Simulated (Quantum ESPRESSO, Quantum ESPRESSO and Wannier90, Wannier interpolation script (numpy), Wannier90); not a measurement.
# Tl: Hall response under strain

Aim: follow the Hall conductivities of Tl as the cell is strained.

Program: Quantum ESPRESSO and Wannier90. Level of theory: PBE, plane waves, spinors with spin–orbit coupling; Wannier interpolation. Results are calculated unless marked as measured.

### Step 1. The starting structure

The structure is cubic, space group Im-3m (No. 229). The conventional cell has a = 3.912 Å, b = 3.912 Å, c = 3.912 Å, α = 90.00°, β = 90.00°, γ = 90.00°. Nearest to Tl lie 8 Tl at 3.39 Å.

The cell is taken from the Materials Project. This is not the structure that the element takes at ambient conditions.

### Step 2. Self-consistent run, Quantum ESPRESSO

Without spin–orbit coupling the spin Hall conductivity of a non-magnetic crystal vanishes, so the run uses two-component states. It also sets the energy scale for the windows of the Wannier step.

Contents of scf.in:

```
&control
  calculation = 'scf', prefix = 'w', outdir = './tmp', pseudo_dir = './pseudo'
/
&system
  ibrav = 0, nat = 1, ntyp = 1
  ecutwfc = 53
  occupations = 'smearing', smearing = 'fd', degauss = 0.003675
  nbnd = 21
  noncolin = .true., lspinorb = .true.
/
&electrons
  conv_thr = 1e-09, mixing_beta = 0.4, mixing_mode = 'plain', electron_maxstep = 100
/
CELL_PARAMETERS angstrom
 -1.95599517 1.95599517 1.95599517
 1.95599517 -1.95599517 1.95599517
 1.95599517 1.95599517 -1.95599517
ATOMIC_SPECIES
 Tl 1.0 Tl.upf
ATOMIC_POSITIONS crystal
 Tl 0.00000000 0.00000000 0.00000000
K_POINTS automatic
 8 8 8 0 0 0
```

Launch:

```
$ OMP_NUM_THREADS=1 mpirun -n 4 pw.x -nk 4 -in scf.in > scf.out
```

Log:

```text
[excerpt: banner, timings and solver notes left out]
Program PWSCF v.7.5 starts
     bravais-lattice index     =            0
     lattice parameter (alat)  =       6.4022  a.u.
     unit-cell volume          =     202.0040 (a.u.)^3
     number of atoms/cell      =            1
     number of atomic types    =            1
     number of electrons       =        13.00
     number of Kohn-Sham states=           21
[...]
Called by electrons:
     Called by c_bands:
     Called by *egterg:
     Called by h_psi:
                                        0.00s GPU  (     281 calls)
     General routines
     Parallel routines
=------------------------------------------------------------------------------=
   JOB DONE.
=------------------------------------------------------------------------------=
=------------------------------------------------------------------------------=
   JOB DONE.
=------------------------------------------------------------------------------=
[key lines of the parts left out:]
!    total energy              =    -121.32627641 Ry
the Fermi energy is    10.0009 ev
convergence has been achieved in   8 iterations
```

It took 5.6 s on 4 MPI ranks of Arm Neoverse V2, shared host.

Numbers from this step:

```
Fermi energy : 10.00 eV
```

The run, held to time reversal, converged; its Fermi energy lies at 10.00 eV on this program's zero.

### Step 3. States on the Wannier mesh

This interface needs every point of a uniform mesh, without symmetry, and many empty states for the outer window.

Contents of nscf.in:

```
&control
  calculation = 'nscf', prefix = 'w', outdir = './tmp', pseudo_dir = './pseudo', verbosity = 'low'
/
&system
  ibrav = 0, nat = 1, ntyp = 1
  ecutwfc = 53
  occupations = 'smearing', smearing = 'fd', degauss = 0.003675
  nbnd = 24
  noncolin = .true., lspinorb = .true.
  nosym = .true., noinv = .true.
/
&electrons
  conv_thr = 1e-09, mixing_beta = 0.4, mixing_mode = 'plain', electron_maxstep = 100, diago_full_acc = .true.
/
CELL_PARAMETERS angstrom
 -1.95599517 1.95599517 1.95599517
 1.95599517 -1.95599517 1.95599517
 1.95599517 1.95599517 -1.95599517
ATOMIC_SPECIES
 Tl 1.0 Tl.upf
ATOMIC_POSITIONS crystal
 Tl 0.00000000 0.00000000 0.00000000
K_POINTS crystal
125
 0.0000000000 0.0000000000 0.0000000000 0.00800000
 0.0000000000 0.0000000000 0.2000000000 0.00800000
 0.0000000000 0.0000000000 0.4000000000 0.00800000
 ... (the rest of the uniform mesh)
```

Launch:

```
$ OMP_NUM_THREADS=1 mpirun -n 4 pw.x -nk 4 -in nscf.in > nscf.out
```

Log:

```text
[excerpt: banner, timings and solver notes left out]
[banner, memory and clock lines left out]
     bravais-lattice index     =            0
     lattice parameter (alat)  =       6.4022  a.u.
     unit-cell volume          =     202.0040 (a.u.)^3
     number of atoms/cell      =            1
     number of atomic types    =            1
     number of electrons       =        13.00
     number of Kohn-Sham states=           24
     kinetic-energy cutoff     =      53.0000  Ry
     charge density cutoff     =     212.0000  Ry
[...]
Dense  grid:    10473 G-vectors     FFT dimensions: (  30,  30,  30)
     The potential is recalculated from file :
     ./tmp/w.save/charge-density
     Starting wfcs are   18 randomized atomic wfcs +    6 random wfcs
     Band Structure Calculation
     End of band structure calculation
     Number of k-points >= 100: set verbosity='high' to print the bands.
     the Fermi energy is     9.8988 ev
     (compare with:    10.0009 eV, computed in scf)
     XML data file, pseudopotentials, collected wavefunctions
                                        0.00s GPU  (    1291 calls)
                                        0.00s GPU  (    1291 calls)
```

Wall time 22 s (4 MPI ranks).

### Step 4. Overlaps, projections and spin matrices

Overlaps between neighbouring points give spreads and the position operator; the spin matrices serve the spin current.

Contents of pw2wan.in:

```
&inputpp
  outdir = './tmp', prefix = 'w', seedname = 'w'
  write_mmn = .true., write_amn = .true., write_spn = .true., spn_formatted = .true.
/
```

Launch:

```
$ OMP_NUM_THREADS=1 mpirun -n 4 pw2wannier90.x -in pw2wan.in > pw2wannier90.out
```

Log:

```text
[excerpt: banner, timings and solver notes left out]
[banner, memory and clock lines left out]
     Reading nscf_save data
     ./tmp/w.save/
     IMPORTANT: XC functional enforced from input :
     Exchange-correlation= PBE
                           (   1   4   3   4   0   0   0)
     Any further DFT definition will be discarded
     Please, verify this is what you really want
     Reading collected, re-writing distributed wavefunctions
      Spin CASE ( non-collinear )
  Wannier mode is: standalone
  -----------------
  *** Reading nnkp
  -----------------
[...]
0.000000    0.000000    0.000000  1  1  1    1.000000
[... cut ...]
  *** Compute  A projections
  Number of local k points =      125
  AMN calculated
  ---------------
  *** Compute  M
  ---------------
  Number of local k points =      125
  MMN calculated
  ------------------
  *** Compute  Spin
  ------------------
  Number of local k points =      125
  SPIN calculated
  *** Orbital terms are not computed
  *** SHC terms are not computed
  ----------------
  *** Write bands
  ----------------
  *** Plot info is not printed
  *** Parity info is not printed
  ------------
  *** Stop pp
  ------------
     Internal routines:
     Internal routines:
```

Wall time 5.8 s (4 MPI ranks); 23 s of CPU time.

### Step 5. Wannier90

The subspace is chosen for smoothness across the zone with the frozen states kept; with no localisation steps the functions are the projections of the trial orbitals on that subspace.

Contents of w.win:

```
num_wann = 8
num_bands = 14
exclude_bands = 1-10
dis_win_max = 22.59
dis_froz_max = 12.59
dis_num_iter = 100
dis_conv_tol = 1e-7
dis_mix_ratio = 0.8
num_iter = 0
conv_tol = 1e-6
conv_window = 4
num_print_cycles = 50
guiding_centres = true
spinors = true
spn_formatted = true
write_u_matrices = true
begin projections
f=0.000000,0.000000,0.000000:s;p
end projections
begin unit_cell_cart
ang
 -1.95599517 1.95599517 1.95599517
 1.95599517 -1.95599517 1.95599517
 1.95599517 1.95599517 -1.95599517
end unit_cell_cart
begin atoms_frac
Tl 0.00000000 0.00000000 0.00000000
end atoms_frac
mp_grid = 5 5 5
begin kpoints
 0.0000000000 0.0000000000 0.0000000000
 0.0000000000 0.0000000000 0.2000000000
 0.0000000000 0.0000000000 0.4000000000
 ... (the rest of the uniform mesh)
end kpoints
```

Launch:

```
$ OMP_NUM_THREADS=1 mpirun -n 4 wannier90.x w > wannier90.out
```

Log:

```text
[excerpt: banners, tables of k-points and intermediate centres left out]
                                    SYSTEM
                                    ------
                              Lattice Vectors (Ang)
                    a_1    -1.955995   1.955995   1.955995
                    a_2     1.955995  -1.955995   1.955995
                    a_3     1.955995   1.955995  -1.955995
                   Unit Cell Volume:      29.93390  (Ang^3)
                        Reciprocal-Space Vectors (Ang^-1)
                    b_1     0.000000   1.606135   1.606135
[...]
 All done: wannier90 exiting
```

Hardware: 4 MPI ranks.

Read from the output:

```
gauge-invariant spread : 15.30 Å²
diagonal spread        : 0.004905 Å²
off-diagonal spread    : 6.934 Å²
total spread           : 22.24 Å²
```

Interpolated by postw90 (geninterp) along a path through the zone, the model misses the run's bands near the Fermi energy by 215 meV r.m.s. (447 meV at most).

### Step 6. Sums over the zone

Now the model is summed over the zone. Several meshes show the convergence; the finer ones use the symmetry of the state to skip equivalent points.

A script takes Wannier90's subspace and gauge as they are, with no iterations of its own, and reads the exact spin matrices. Pairs of states closer than 0.02 eV are damped in the spin and orbital sums (the key broadening serves the optics alone). Meshes are rounded to multiples of the Wannier mesh, and the results are averaged over the point group, which imposes its zeros and equalities. 

Contents of berry.in:

```
seed = w
model = wannier90
reduce_mesh = true
fermi_energy = 10.00086
temperature = 300
threads = 4
electrons = 3
meshes = 35 35 35  75 75 75  115 115 115
outer_window = 0.25 22.59
frozen_window = 0.25 12.59
broadening = 0.1
```

Launch:

```
$ python berry.py berry.in
```

Log:

```text
Wannier interpolation of Berry-phase quantities

 bands 14, functions 8, k-points 125 (5 5 5), neighbours 12
 states in the outer window: 8 to 12; frozen: 2 to 6
 subspace: Omega_I = 15.3032 A^2 [...]; least singular value of the projections 5.31e-01; [...]; share on the trial orbitals 0.9805
 total spread 22.2419 A^2
   n      centre (A)                     spread (A^2)
   1    0.0000    0.0000    0.0000     1.9291
   2    0.0000    0.0000    0.0000     1.9291
   3    0.0000    0.0000    0.0000     3.0638
   4    0.0000    0.0000    0.0000     3.0638
   5    0.0000    0.0000    0.0000     3.0640
   6    0.0000    0.0000    0.0000     3.0640
[...]
sums are averaged over 96 operations of the point group (48 with time reversal)
 Fermi level of the model for 3 electrons at 300 K: 9.9688 eV (-32 meV from the typed one)
 model ready after 0 s

 anomalous Hall conductivity at the Fermi level (S/cm)
   mesh            T = 0: yz          zx          xy    |  T: yz          zx          xy       seconds   points summed
   35   35   35          0.0         0.0         0.0  |         0.0         0.0         0.0       1.0     42875
   75   75   75          0.0         0.0         0.0  |         0.0         0.0         0.0       0.4     15000
  115  115  115          0.0         0.0         0.0  |         0.0         0.0         0.0       1.1     45500
 mesh 35 35 35: spin Hall z:xy x:yz y:zx    -373.4    -373.4    -373.4; orbital    1404.7    1404.7    1404.7; Nernst   0.000   0.000   0.000
 mesh 75 75 75: spin Hall z:xy x:yz y:zx    -373.3    -373.3    -373.3; orbital    1403.8    1403.8    1403.8; Nernst   0.000   0.000   0.000
 mesh 115 115 115: spin Hall z:xy x:yz y:zx    -373.4    -373.4    -373.4; orbital    1404.0    1404.0    1404.0; Nernst   0.000   0.000   0.000
 largest part removed by the averaging on the shifted mesh 35 35 35 (noise of model and mesh): ahc 0, shc 1, ohc 3

 at the Fermi level, T = 300 K: states below 3.000, density of states 0.505 /eV a cell
[...]
plasma energies xx yy zz (eV):    7.860    7.860    7.860
[...]
spin Hall conductivity ((hbar/e) S/cm); rows current, columns field
   x         0.0        0.0        0.0
             0.0        0.0     -373.4
             0.0      373.4        0.0
   y         0.0        0.0      373.4
             0.0        0.0        0.0
          -373.4        0.0        0.0
   z         0.0     -373.4        0.0
           373.4        0.0        0.0
             0.0        0.0        0.0
 orbital (atom-centred) Hall conductivity ((hbar/e) S/cm); rows current, columns field
   x         0.0        0.0        0.0
             0.0        0.0     1404.0
             0.0    -1404.0        0.0
   y         0.0        0.0    -1404.0
             0.0        0.0        0.0
          1404.0        0.0        0.0
   z         0.0     1404.0        0.0
         -1404.0        0.0        0.0
             0.0        0.0        0.0
[...]
done after 3 s
```

Wall time 3.2 s (4 threads); peak memory 0.1 GiB.

The model misses the run's bands near the Fermi energy by more than 50 meV r.m.s. or 400 meV, so its sums are not taken as properties.

This step gave:

```
least singular value of the projections            : 0.5312
miss along the path near the Fermi energy, r.m.s.  : 0.2147 eV
miss along the path near the Fermi energy, largest : 0.4466 eV
```

### Step 7. SCF on spinors, Quantum ESPRESSO

The cell is changed (volume strain +0.060, counted from the unstrained cell), and the chain is run anew.

The cell differs from the one that the last finished run ended in (a 3.388 → 3.454 Å, b 3.388 → 3.454 Å, c 3.388 → 3.454 Å).

scf.in, as its differences from that of step 2:

```diff
@@ -14,5 +14,5 @@
 CELL_PARAMETERS angstrom
- -1.95599517 1.95599517 1.95599517
- 1.95599517 -1.95599517 1.95599517
- 1.95599517 1.95599517 -1.95599517
+ -1.99435776 1.99435776 1.99435776
+ 1.99435776 -1.99435776 1.99435776
+ 1.99435776 1.99435776 -1.99435776
 ATOMIC_SPECIES
@@ -22,2 +22,2 @@
 K_POINTS automatic
- 8 8 8 0 0 0
+ 7 7 7 0 0 0
```

Launch:

```
$ OMP_NUM_THREADS=1 mpirun -n 4 pw.x -nk 4 -in scf.in > scf.out
```

Log:

```text
[excerpt: banner, timings and solver notes left out]
[banner, memory and clock lines left out]
     bravais-lattice index     =            0
     lattice parameter (alat)  =       6.5277  a.u.
     unit-cell volume          =     214.1242 (a.u.)^3
     number of atoms/cell      =            1
     number of atomic types    =            1
     number of electrons       =        13.00
     number of Kohn-Sham states=           21
[...]
The total energy is F=E-TS. E is the sum of the following terms:
     one-electron contribution =     -23.57055754 Ry
     hartree contribution      =      21.96840654 Ry
     xc contribution           =     -38.12748390 Ry
     ewald contribution        =     -81.59521488 Ry
     convergence has been achieved in   8 iterations
     XML data file, charge density, pseudopotentials, collected wavefunctions
                                        0.00s GPU  (     172 calls)
                                        0.00s GPU  (     172 calls)
[key lines of the parts left out:]
!    total energy              =    -121.32543528 Ry
the Fermi energy is     9.4020 ev
```

It took 3.4 s on 4 MPI ranks; 13 s of CPU time.

Read from the output:

| Quantity | Value |
| --- | --- |
| Fermi energy | 9.402 eV |

The run, held to time reversal, converged; its Fermi energy lies at 9.40 eV on this program's zero.

### Step 8. Wannier90

Wannier90 is run for this member, with no localisation steps.

w.win, as its differences from that of step 5:

```diff
@@ -3,4 +3,4 @@
 exclude_bands = 1-10
-dis_win_max = 22.59
-dis_froz_max = 12.59
+dis_win_max = 21.62
+dis_froz_max = 11.73
 dis_num_iter = 100
@@ -21,5 +21,5 @@
 ang
- -1.95599517 1.95599517 1.95599517
- 1.95599517 -1.95599517 1.95599517
- 1.95599517 1.95599517 -1.95599517
+ -1.99435776 1.99435776 1.99435776
+ 1.99435776 -1.99435776 1.99435776
+ 1.99435776 1.99435776 -1.99435776
 end unit_cell_cart
```

Launch:

```
$ OMP_NUM_THREADS=1 mpirun -n 4 wannier90.x w > wannier90.out
```

Log:

```text
[excerpt: banners, tables of k-points and intermediate centres left out]
                                    SYSTEM
                                    ------
                              Lattice Vectors (Ang)
                    a_1    -1.994358   1.994358   1.994358
                    a_2     1.994358  -1.994358   1.994358
                    a_3     1.994358   1.994358  -1.994358
                   Unit Cell Volume:      31.72994  (Ang^3)
                        Reciprocal-Space Vectors (Ang^-1)
                    b_1     0.000000   1.575240   1.575240
[...]
 All done: wannier90 exiting
```

Hardware: 4 MPI ranks.

This step gave:

- gauge-invariant spread: 15.36 Å²
- diagonal spread: 0.004805 Å²
- off-diagonal spread: 6.992 Å²
- total spread: 22.36 Å²

Interpolated by postw90 (geninterp) along a path through the zone, the model misses the run's bands near the Fermi energy by 205 meV r.m.s. (436 meV at most).

### Step 9. Interpolation on dense meshes

The same sums are made on Wannier90's model.

Contents of berry.in:

```
seed = w
model = wannier90
reduce_mesh = true
fermi_energy = 9.40205
temperature = 300
threads = 4
electrons = 3
meshes = 35 35 35  75 75 75  110 110 110
outer_window = -0.19 21.62
frozen_window = -0.19 11.73
broadening = 0.1
```

Launch:

```
$ python berry.py berry.in
```

Log:

```text
Wannier interpolation of Berry-phase quantities

 bands 14, functions 8, k-points 125 (5 5 5), neighbours 12
 states in the outer window: 8 to 12; frozen: 2 to 6
 subspace: Omega_I = 15.3650 A^2 [...]; least singular value of the projections 5.43e-01; [...]; share on the trial orbitals 0.9808
 total spread 22.3619 A^2
   n      centre (A)                     spread (A^2)
   1    0.0000    0.0000    0.0000     1.9014
   2    0.0000    0.0000    0.0000     1.9014
   3    0.0000    0.0000    0.0000     3.0930
   4    0.0000    0.0000    0.0000     3.0930
   5    0.0000    0.0000    0.0000     3.0933
   6    0.0000    0.0000    0.0000     3.0933
[...]
sums are averaged over 96 operations of the point group (48 with time reversal)
 Fermi level of the model for 3 electrons at 300 K: 9.1854 eV (-217 meV from the typed one)
 model ready after 0 s

 anomalous Hall conductivity at the Fermi level (S/cm)
   mesh            T = 0: yz          zx          xy    |  T: yz          zx          xy       seconds   points summed
   35   35   35          0.0         0.0         0.0  |         0.0         0.0         0.0       1.0     42875
   75   75   75          0.0         0.0         0.0  |         0.0         0.0         0.0       0.4     15000
  110  110  110          0.0         0.0         0.0  |         0.0         0.0         0.0       1.0     41000
 mesh 35 35 35: spin Hall z:xy x:yz y:zx    -382.0    -382.0    -382.0; orbital    1357.6    1357.6    1357.6; Nernst   0.000   0.000   0.000
 mesh 75 75 75: spin Hall z:xy x:yz y:zx    -381.9    -381.9    -381.9; orbital    1356.9    1356.9    1356.9; Nernst   0.000   0.000   0.000
 mesh 110 110 110: spin Hall z:xy x:yz y:zx    -382.0    -382.0    -382.0; orbital    1356.9    1356.9    1356.9; Nernst   0.000   0.000   0.000
 largest part removed by the averaging on the shifted mesh 35 35 35 (noise of model and mesh): ahc 0, shc 1, ohc 3

 at the Fermi level, T = 300 K: states below 3.000, density of states 0.539 /eV a cell
[...]
plasma energies xx yy zz (eV):    7.394    7.394    7.394
[...]
spin Hall conductivity ((hbar/e) S/cm); rows current, columns field
   x         0.0        0.0        0.0
             0.0        0.0     -382.0
             0.0      382.0        0.0
   y         0.0        0.0      382.0
             0.0        0.0        0.0
          -382.0        0.0        0.0
   z         0.0     -382.0        0.0
           382.0        0.0        0.0
             0.0        0.0        0.0
 orbital (atom-centred) Hall conductivity ((hbar/e) S/cm); rows current, columns field
   x         0.0        0.0        0.0
             0.0        0.0     1356.9
             0.0    -1356.9        0.0
   y         0.0        0.0    -1356.9
             0.0        0.0        0.0
          1356.9        0.0        0.0
   z         0.0     1356.9        0.0
         -1356.9        0.0        0.0
             0.0        0.0        0.0
[...]
done after 3 s
```

The job ended after 3.1 s (4 threads; peak memory 0.1 GiB).

The model misses the run's bands near the Fermi energy by more than 50 meV r.m.s. or 400 meV, so its sums are not taken as properties.

This step gave:

- least singular value of the projections: 0.5432
- miss along the path near the Fermi energy, r.m.s.: 0.2054 eV
- miss along the path near the Fermi energy, largest: 0.4362 eV

(Part 1 of 2 ends here.)

[Logs and program files are shortened in this print: banners, set-up blocks, solver, clock and traceback lines can be left out without a mark of their own.]

[Logs are printed without paths, hosts, clocks, repeated set-up lines and the standing remarks that a program may print on its own settings, such as how far it seeks lower states.]

[Hosts, paths, dates, database ids (printed as entryN), source tags and the programs' standing remarks are cut or masked in the printed files.]

[Where a cell is said to come from a database of computed structures, the database is the Materials Project.]

[Lattice constants of own cells that a recipe calls measured were typed without a cited source.]
